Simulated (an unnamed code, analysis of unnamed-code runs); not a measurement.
**V_O (F centre) in Li2O (Fm-3m): configuration coordinates and capture (+1/0)**

How strongly does a change of charge at V_O (F centre) couple to the lattice of Li2O (Fm-3m)? We take a cell of 72 host atoms with 1 O taken out, with the states relaxed beforehand.

Main program and level: unnamed code; plane-wave PAW DFT, LDA; two charge states of a defect supercell on the line between their minima, with what follows for optical transitions and capture.

### 1. The starting structure

The cell holds 71 atoms: 48 Li and 23 O. Cell: a = 10.049 Å, b = 6.355 Å, c = 8.988 Å, α = 90.0°, β = 90.0°, γ = 108.4°. It derives from Li2O (space group Fm-3m). Nearest the centre at fractional (0.500, 0.500, 0.250): Li22 at 2.03 Å, Li10 at 2.04 Å, Li17 at 2.04 Å, Li5 at 2.04 Å, Li7 at 2.05 Å, Li19 at 2.05 Å, Li8 at 2.05 Å, Li20 at 2.06 Å.

The host's dielectric constants go in as inputs: 2.93 for the electrons alone, 6.74 with the ions, computed on the host (DFPT, PBEsol, on the LDA cell), and a cell off the functional's own equilibrium shifts the ionic part.

The cell's shortest repeat is 6.4 Å.

Found beforehand by place-levels on the two relaxed states: the level (+1/0) lies 2.32 eV above the valence top of a gap of 4.94 eV (LDA).

### 2. Charge 0 at its own minimum

This point is the zero of the line: the relaxed structure of the state that holds the electron.

The input, cc1.q0.l0/input.yaml:

```yaml
crystal:
  lattice:
    - [8.98781575, 4.49390788, 0.0]
    - [-4.49390788, 4.49390788, 0.0]
    - [0.0, 0.0, 8.98781575]
  atoms:
    - { symbol: Li, position: [0.00022480503, 0.25092682703, 0.12346508733] }
    - { symbol: Li, position: [-0.00081573304, 0.75056374075, 0.12339302974] }
    - { symbol: Li, position: [0.16537922188, 0.08260298868, 0.37374893744] }
    - { symbol: Li, position: [0.1652830874, 0.58444519814, 0.37368331551] }
    - { symbol: Li, position: [0.32569249012, 0.41385016521, 0.11801004393] }
    - { symbol: Li, position: [0.33021584553, 0.91590543338, 0.12437798997] }
    - { symbol: Li, position: [0.49981172321, 0.23775309009, 0.38225634458] }
    - { symbol: Li, position: [0.49982962736, 0.76374284512, 0.38214012087] }
    - { symbol: Li, position: [0.6690671499, 0.0855752916, 0.1244891794] }
    - { symbol: Li, position: [0.67359553307, 0.5876144652, 0.11809083202] }
    - { symbol: Li, position: [0.83421583528, 0.41702823414, 0.37376269136] }
    - { symbol: Li, position: [0.83423240178, 0.91896469956, 0.37381440633] }
[... 2 atom lines left out ...]
    - { symbol: Li, position: [0.16531762317, 0.08262327051, 0.1257255481] }
[... 1 atom line left out ...]
    - { symbol: Li, position: [0.32583448141, 0.41375978609, 0.38135010896] }
    - { symbol: Li, position: [0.33039753434, 0.91602300893, 0.37487905378] }
    - { symbol: Li, position: [0.49956913079, 0.23770321289, 0.11718393401] }
    - { symbol: Li, position: [0.49974231611, 0.76381653647, 0.11707595456] }
    - { symbol: Li, position: [0.6692608884, 0.08551940268, 0.37497902314] }
    - { symbol: Li, position: [0.67382746381, 0.58776642983, 0.38141721453] }
    - { symbol: Li, position: [0.83420692085, 0.41705615365, 0.12573251103] }
    - { symbol: Li, position: [0.83404642238, 0.91883353231, 0.12580109882] }
[... 2 atom lines left out ...]
    - { symbol: O, position: [0.16500704062, 0.33338490198, 0.24969976433] }
[... 1 atom line left out ...]
    - { symbol: O, position: [0.33175924418, 0.16562824419, -0.00228528569] }
    - { symbol: O, position: [0.3317782317, 0.6679932487, -0.00230516321] }
    - { symbol: O, position: [0.49976217154, 0.00075705325, 0.2496688852] }
    - { symbol: O, position: [0.66755388381, 0.33352692041, -0.00225791215] }
    - { symbol: O, position: [0.66756194717, 0.83581560452, -0.00220620337] }
[... 1 atom line left out ...]
    - { symbol: O, position: [0.83447125324, 0.66811975699, 0.24975901694] }
[... 4 atom lines left out ...]
    - { symbol: Li, position: [0.33297628013, 0.41735425245, 0.62491785433] }
[... 4 atom lines left out ...]
    - { symbol: Li, position: [0.66661362971, 0.58414362021, 0.6248866726] }
[... 6 atom lines left out ...]
    - { symbol: Li, position: [0.332878071, 0.41731114551, 0.87455717813] }
[... 1 atom line left out ...]
    - { symbol: Li, position: [0.49979193531, 0.25104869671, 0.62704349564] }
[... 2 atom lines left out ...]
    - { symbol: Li, position: [0.6664703204, 0.58420841884, 0.87453258823] }
[... 6 atom lines left out ...]
    - { symbol: O, position: [0.33190885282, 0.16564342498, 0.50165359622] }
    - { symbol: O, position: [0.33192360007, 0.66796269401, 0.50162284214] }
[... 2 atom lines left out ...]
    - { symbol: O, position: [0.66771659432, 0.33354710129, 0.50169122586] }
    - { symbol: O, position: [0.6676976501, 0.8358943225, 0.50171485381] }
[... 1 atom line left out ...]
    - { symbol: O, position: [0.83328295732, 0.66751857041, 0.74975982731] }
  host:
    repeats: [1, 1, 2]
    atoms:
      - { symbol: Li, position: [0.0, 0.25, 0.25] }
      - { symbol: Li, position: [0.0, 0.75, 0.25] }
      # ... 34 more atoms of the perfect host
basis:
  ecutwfc: 420
  xc_grid: 2
hamiltonian:
  xc: lda
kpoints:
  mp_grid: { grid: [1, 1, 1] }
scf:
  occupations: { method: fermi_dirac, width: 0.01 }
  max_iter: 80
output:
  forces: true
  charged_corrections:
    epsilon: 2.93
    static_epsilon: 6.74
    defect_position: [0.5, 0.5, 0.25]
  eigenvalues: true
checkpoint:
  read: "../q0.relax_smeared.run"
  write: "../cc1.q0.l0.run"
  compress: false
  write_wavefunctions: false
  write_every: 100000
```

Launch:

```
> dft run input.yaml --threads 4 --pin off --max-ram 7536MiB --backend cpu --events-out ev --progress --plain --runs-dir out
```

Numbers of over 12 decimals in the logs are rounded to 6 here.

The log of the run:

```text
[... repeated set-up lines and file paths are left out, and long positions are rounded to six places ...]
Engine: dft, x86_64-unknown-linux-gnu
Pseudopotentials: kind: paw
Pseudopotential: Li, paw, valence charge 3, recommended cutoff 420 eV (normal), Li.paw
Pseudopotential: O, paw, valence charge 6, recommended cutoff 420 eV (normal), O.paw
Functional definition: SPW92
  exchange = slater_x
  correlation = pw_c
Crystal: 71 atoms, lattice volume = 544.532 Å³
Basis set: ecut = 420 eV, 10683 PW (Γ), exchange–correlation on 144×90×128 points (8 copies of the dense FFT grid, shifted against one another)
Bands: 212, of which v1, the nominal top of the filled ones, is band 141 counted from 1 (140 counted from 0)
Symmetry: 1 space group operations
Space group: P1 (ITA 1), of the structure as read, at distance tolerance 8.2e-5 Å
k-points: 1
Non-local potential: Li, projectors of the file, l = 0: 3, l = 1: 2, l = 2: 1
Non-local potential: O, projectors of the file, l = 0: 2, l = 1: 2, l = 2: 1
PAW form: soft (Blöchl's): semilocal exchange-correlation on the pseudo side does not see the compensation charge
PAW frozen core: O, regenerated for the run's functional, and the local potential with it (the file was generated under x = pbe(κ = 0.804, μ = 0.219515), c = pbe(β = 0.066725))
PAW one-centre angular grid: Li, 110 points (default); XC on 64 Gauss nodes
PAW one-centre angular grid: O, 110 points (default); XC on 64 Gauss nodes
Initial density: read from a saved state, or passed on in memory by an earlier SCF of this step, an earlier step, the calling program or the single point that the run made first
Stability of the state it starts from, as read at its close in the unpolarized treatment: not read negative (Ritz values of 1 − χ₀K, real part plus size of imaginary part, from 1.1 to 1.2, by its mixing steps under no symmetry)
Initial wavefunctions: those read from a saved state, or passed on in memory by an earlier step or the calling program
Functional: x = slater, c = lda
SCF iter   1: F=—  HF=-22525.164869 eV  |F-HF|=—  |Δ(HF+E_count)|=         —  Δρ=2.09e-7  dr2=3.76e-10  ethr=1.00e-12  ⟨swp⟩=3.0  Hψ=489  notcnv=0
preconditioner: auto → Resta (q_TF=auto, 2.445 Å⁻¹)  ε∞=3.0  [insulator: Δε(μ)=2.387 eV  Ē_g=15.185 eV  σ=0.010 eV  W_gap=1.00  n_scr=134 (ndim 8)  ℏωp=21.7 eV  f_vac=0.000  D(μ)=0.00/eV (n_scr^D=0)  ε∞_Penn≈3.0]
SCF iter   2: F=-22525.164869 eV  HF=-22525.164869 eV  |F-HF|=1.06e-10  |Δ(HF+E_count)|=  7.28e-11  Δρ=1.04e-7  dr2=1.52e-10  ethr=1.00e-12  ⟨swp⟩=2.0  Hψ=274  notcnv=0
SCF 1 converged in 2 iterations: F = -22525.164869 eV  dr2 = 1.52e-10
  greatest PAW one-centre occupation: 1.001 electrons in one spin orbital (limit 2), on the Li atom at site 52 (counted from 0), in its partial waves of l = 0
SCF converged after 2 iterations
Free energy (F): -22525.164869 eV
Harris-Foulkes:  -22525.164869 eV  (|F-HF|=1.06e-10)
Internal energy: -22525.164869 eV  (E = F + TS)
E sigma→0 (E₀):  -22525.164869 eV
Fermi energy:    6.830105 eV
--- Per-component energies (eV) ---
  E_band       = -4004.330172
  E_kinetic    = 5186.364481
  E_local      = -13294.660307  (includes V_loc(G=0)·N_el)
  E_nonlocal   = -420.629281
  E_hartree    = 4410.050524
  E_xc         = -2237.795631
  E_vxc        = -2888.560611  (∫ρ·V_xc dr)
  E_paw        = -4282.976894  (= ΣΔE_a)
  E_vpaw       = -1407.004126  (= ΣTr[D̂ρ^β])
  E_aug_tail   = 0.058590  (compensation charges beyond the density's cutoff)
  E_ewald      = -11887.805545
  E_core_change = 2.229194  (= ΣΔE_core)
  E_smearing   = -0.000000  (= −TS)
  E_closure    = 0.000000  (closes the sum)
  Σ components = -22525.164869   (vs F -22525.164869, Δ=0.00e0)
--- Forces (eV/Å), atoms counted from 1 ---
  atom   1  Li    -0.00121094     0.00007382    -0.00084825
  atom   2  Li     0.00169409     0.00033110     0.00130973
  [... 2 atoms left out ...]
  atom   5  Li     0.00049780    -0.00108960     0.00117353
  [... 1 atom left out ...]
  atom   7  Li    -0.00096097     0.00089606    -0.00062368
  atom   8  Li     0.00016453    -0.00102808     0.00109614
  [... 1 atom left out ...]
  atom  10  Li     0.00224301     0.00260794     0.00049336
  [... 6 atoms left out ...]
  atom  17  Li    -0.00233346    -0.00050017    -0.00074044
  [... 1 atom left out ...]
  atom  19  Li     0.00158788     0.00252011    -0.00042207
  atom  20  Li    -0.00018692    -0.00246986     0.00153214
  [... 1 atom left out ...]
  atom  22  Li    -0.00105870    -0.00014739    -0.00058322
  [... 8 atoms left out ...]
  atom  31  O     -0.00190464    -0.00081111     0.00121432
  [... 3 atoms left out ...]
  atom  35  O      0.00221489     0.00171892    -0.00262032
  [... 36 atoms left out ...]
  max |Σ_I F_I| component: 1.45e-6 eV/Å
--- Band table (eV) ---
  k-point 0: bands = ["-38.7523", "-38.6815", "-38.6665", "-38.6620", [... 204 left out ...] "16.4649", "16.5333", "16.6334", "16.7030"]
```

Wall time 1.3 s (4 threads of Intel Xeon Platinum 8488C (Sapphire Rapids), shared host); peak memory 0.7 GiB.

### 3. Points between and beyond the minima

The two minima differ in many coordinates; the straight line between them reduces these to one, along which both energy curves can be drawn. Points beyond both ends test how harmonic the wells are.

Structures on the straight line R(λ) = R₀ + λ (R₁ − R₀), with the centre of mass held: λ = 0 is the minimum of charge 0, λ = 1 that of charge +1. Each run starts from a saved state.

One of them, charge +1, moment 1, at λ = -0.5:

The input cc1.qp1_M1.lm0.5/input.yaml repeats cc1.q0.l0/input.yaml but for the atoms, which stand at λ = -0.5, and these sections:

```yaml
total_charge: 1
magnetization:
  spin_polarized: true
  initial_magnetization: 1
  spin_locking: { lock_magnetization: hard }
output:
  forces: true
  charged_corrections:
    epsilon: 2.93
    static_epsilon: 6.74
    defect_position: [0.5, 0.5, 0.25]
checkpoint:
  read: "../qp1_M1.relax_smeared.run"
  write: "../cc1.qp1_M1.lm0.5.run"
  compress: false
  write_wavefunctions: false
  write_every: 100000
```

The log of the run:

```text
[...]
Warning: checkpoint.read: the run can stay near the saved state's solution: 71 site(s) moved relative to the saved geometry (max |Δs| = 1.595e-2 fractional); [...]
[...]
Crystal: 71 atoms, lattice volume = 544.532 Å³
Basis set: ecut = 420 eV, 10683 PW (Γ), exchange–correlation on 144×90×128 points (8 copies of the dense FFT grid, shifted against one another)
[...]
E_corr1          = +0.811361  (monopole, q²α_M/2εL)
  F Makov-Payne    = n/a  (the rows are of the electrons' constant alone; dft place-levels tells what screens the charge)
  no potential alignment in this run, which stands beside a crystal: run the host's input off dft write-host-input, and read the two finished runs by dft place-levels (neither reads a slab, a wire or a sheet, whose cell leaves a vacuum)
--- Band table (eV) ---
[...]
[key lines of the parts left out:]
SCF converged after 9 iterations
Magnetization: 1.0000 μB (141.0000 up, 140.0000 down)
Free energy (F): -22529.968077 eV
Fermi energy:    4.062462 (↑ 5.731921, ↓ 3.969513) eV
```

Elapsed: 7.9 s, on 4 threads; peak memory 0.97 GiB.

One of them, charge 0, at λ = -0.5:

The input cc1.q0.lm0.5/input.yaml has the atoms of cc1.qp1_M1.lm0.5/input.yaml; these sections differ:

```yaml
checkpoint:
  read: "../q0.relax_smeared.run"
  write: "../cc1.q0.lm0.5.run"
  compress: false
  write_wavefunctions: false
  write_every: 100000
```

Left out against it: total_charge and magnetization.

The log of the run:

```text
[...]
Crystal: 71 atoms, lattice volume = 544.532 Å³
Basis set: ecut = 420 eV, 10683 PW (Γ), exchange–correlation on 144×90×128 points (8 copies of the dense FFT grid, shifted against one another)
Bands: 212, of which v1, the nominal top of the filled ones, is band 141 counted from 1 (140 counted from 0)
Symmetry: 1 space group operations
[...]
k-points: 1
[...]
[... 1 atom left out ...]
  atom  19  Li     0.16368381    -0.15861900    -0.20279501
  atom  20  Li    -0.16103064     0.15871270    -0.19993015
  [... 1 atom left out ...]
  atom  22  Li     0.21466632     0.21462029     0.21196577
  [... 8 atoms left out ...]
  atom  31  O     -0.00366247    -0.00082292     0.00070040
  [... 3 atoms left out ...]
  atom  35  O     -0.22576394    -0.22665926    -0.00251162
  [... 36 atoms left out ...]
  max |Σ_I F_I| component: 3.62e-7 eV/Å
--- Band table (eV) ---
[...]
[key lines of the parts left out:]
SCF converged after 7 iterations
Free energy (F): -22525.072464 eV
Fermi energy:    6.655509 eV
```

Elapsed: 3.6 s, on 4 threads; peak memory 0.72 GiB; 12 s of CPU time.

Energies over each state's lowest point (eV):

```csv
λ,Q (amu½ Å),"charge +1, moment 1",charge 0
-0.5,-0.397,0.8613,0.0924
-0.25,-0.198,0.5954,0.0229
0,0.000,0.3790,0.0000
0.25,0.198,0.2118,0.0227
0.5,0.397,0.0932,0.0897
0.75,0.595,0.0228,0.1995
1,0.794,0.0000,0.3508
1.25,0.992,0.0240,0.5417
1.5,1.191,0.0939,0.7705
```

The 18 points took 89 s together, 3.5 s each at the median.

On a common scale the upper curve is charge +1 with an electron at the conduction bottom, so its minimum is set 2.62 eV (gap less level) over that of charge 0.

### 4. Configuration-coordinate diagram

Each curve is fitted by a parabola E = ½ Ω² Q² through its own minimum; ħΩ is the phonon energy of the one effective mode and S = relaxation energy / ħΩ its Huang–Rhys factor.

ΔQ = 0.794 amu½ Å, ΔR = 0.279 Å, so the mode's mass is 8.1 amu.

```csv
state,ħΩ (meV),relaxation energy (eV),S,largest miss of the parabola (meV)
"charge +1, moment 1",71.2,0.379,5.33,2.8
charge 0,67.7,0.351,5.18,6.4
```

Move from the lower to the upper state's minimum by atom:

```csv
atom,x (Å),y (Å),z (Å),size
Li10,0.0550,0.0550,-0.0510,0.0930
Li17,-0.0550,-0.0540,0.0520,0.0930
Li5,-0.0530,-0.0540,-0.0500,0.0907
Li22,0.0530,0.0530,0.0510,0.0907
Li8,-0.0440,0.0430,0.0360,0.0713
Li19,0.0440,-0.0420,-0.0360,0.0707
Li7,0.0420,-0.0440,0.0360,0.0707
Li20,-0.0430,0.0430,-0.0350,0.0702
Li9,0.0290,0.0270,0.0010,0.0396
Li18,-0.0280,-0.0270,-0.0010,0.0389
Li6,-0.0270,-0.0270,0.0030,0.0383
Li21,0.0270,0.0270,-0.0020,0.0382
```

### 5. Vertical changes of charge, corrected

In an optical transition the ions can't follow, so only the electrons screen the change of charge; place-levels corrects the end points with that in mind.

The input, cc1.vertical.yaml:

```yaml
host:
  run: host.point.run
  levels_from: { run: edges.point.run }
states: [qp1_M1.point.run, q0.point.run]
geometry_from:
  qp1_M1.point.run: qp1_M1.relax_smeared.run
  q0.point.run: q0.relax_smeared.run
  host.point.run: host.relax.run
  cc1.qp1_M1.l1.run: qp1_M1.relax_smeared.run
  cc1.q0.l0.run: q0.relax_smeared.run
chemical_potentials:
  O:
    energy: -552.351713
    dataset: "<sha256 of the dataset>"
epsilon: 2.93
static_epsilon: 6.74
vertical:
  - { from: cc1.qp1_M1.l1.run, to: cc1.q0.l1.run, alignment: { sites: { defect_position: [0.5, 0.5, 0.25] } } }
  - { from: cc1.q0.l0.run, to: cc1.qp1_M1.l0.run, alignment: { sites: { defect_position: [0.5, 0.5, 0.25] } } }
```

Launch:

```
> dft place-levels cc1.vertical.yaml -- --threads 4 --pin off --max-ram 7536MiB
```

The log of the run:

```text
[...]
(+1/0) 2.321 eV above the valence edge, 2.621 eV under the conduction edge
formation energy of charge +1: +4.453 eV with the Fermi level at the valence edge
formation energy of charge 0: +6.774 eV with the Fermi level at the valence edge
vertical +1 to 0: -1.839 eV against the conduction edge, +3.104 eV against the valence edge
  from vertical[0].from (cc1.qp1_M1.l1.run) to vertical[0].to (cc1.q0.l1.run): correction +0.248 eV (with +0.000 eV of the moments' energy among images, +0.000 omitted), at epsilon 2.93, the first's at 6.74; [...]
  one-particle level at charge +1: +2.163 eV over the valence edge, correction -0.515 eV
  of that level: its mesh has one k-point along a cell vector, or a list of points, so that it can be tenths of an eV off: output.eigenstates.nscf_kmesh removes part of the error, and two divisions an axis in kpoints.mp_grid remove most of it
  one-particle level at charge 0: +4.088 eV over the valence edge, correction +1.012 eV
[...]
vertical 0 to +1: +3.430 eV against the conduction edge, -1.513 eV against the valence edge
[...]
charge 0: +0.000 eV for its dipole among its images, +0.000 omitted
  of states[0] (qp1_M1.point.run): how wide its charge is, is not read beside other atoms or cores, and a band state would take no correction. [...]
  of states[1] (q0.point.run): its only k-point is the zone centre, where a defect's energies can be off by tenths of an eV or more: see "From the zone centre to a mesh" in the quickstart; [...]
  of vertical[0].from (cc1.qp1_M1.l1.run): its only k-point is the zone centre, where a defect's energies can be off by tenths of an eV or more: see "From the zone centre to a mesh" in the quickstart; stability_check_not_made
  of vertical[0].to (cc1.q0.l1.run): its only k-point is the zone centre, where a defect's energies can be off by tenths of an eV or more: see "From the zone centre to a mesh" in the quickstart; [...]
  of vertical[1].from (cc1.q0.l0.run): its only k-point is the zone centre, where a defect's energies can be off by tenths of an eV or more: see "From the zone centre to a mesh" in the quickstart; [...]
  of vertical[1].to (cc1.qp1_M1.l0.run): its only k-point is the zone centre, where a defect's energies can be off by tenths of an eV or more: see "From the zone centre to a mesh" in the quickstart; [...]
```

The job ended after 0.35 s (4 threads).

Vertical changes of charge, corrected (eV). The first two columns give the cost with the electron taken from or given to that edge; the vertical level is the first column, with its sign turned where an electron leaves. One-particle levels count from the valence top, with their correction in brackets; a star marks one that the program finds not clear of the host's bands.

```csv
charges,"cost, electron at the valence top","cost, electron at the conduction bottom",correction,"one-particle level, first charge",second charge
+1 to 0,3.10,-1.84,0.25,2.16 (-0.52),4.09 (+1.01)
0 to +1,-1.51,3.43,0.61,2.64 (+0.16),0.46 (-1.39)
```

(Continued in part 2 of 2.)

[Logs are printed without paths, hosts, clocks, repeated set-up lines and the standing remarks that a program may print on its own settings, such as how far it seeks lower states.]

[Hosts, paths, dates, database ids (printed as entryN), source tags and the programs' standing remarks are cut or masked in the printed files.]

[For some hosts the program warned that the k-mesh of the response run may be too coarse for force constants and the static dielectric constant; such warnings are not shown here.]
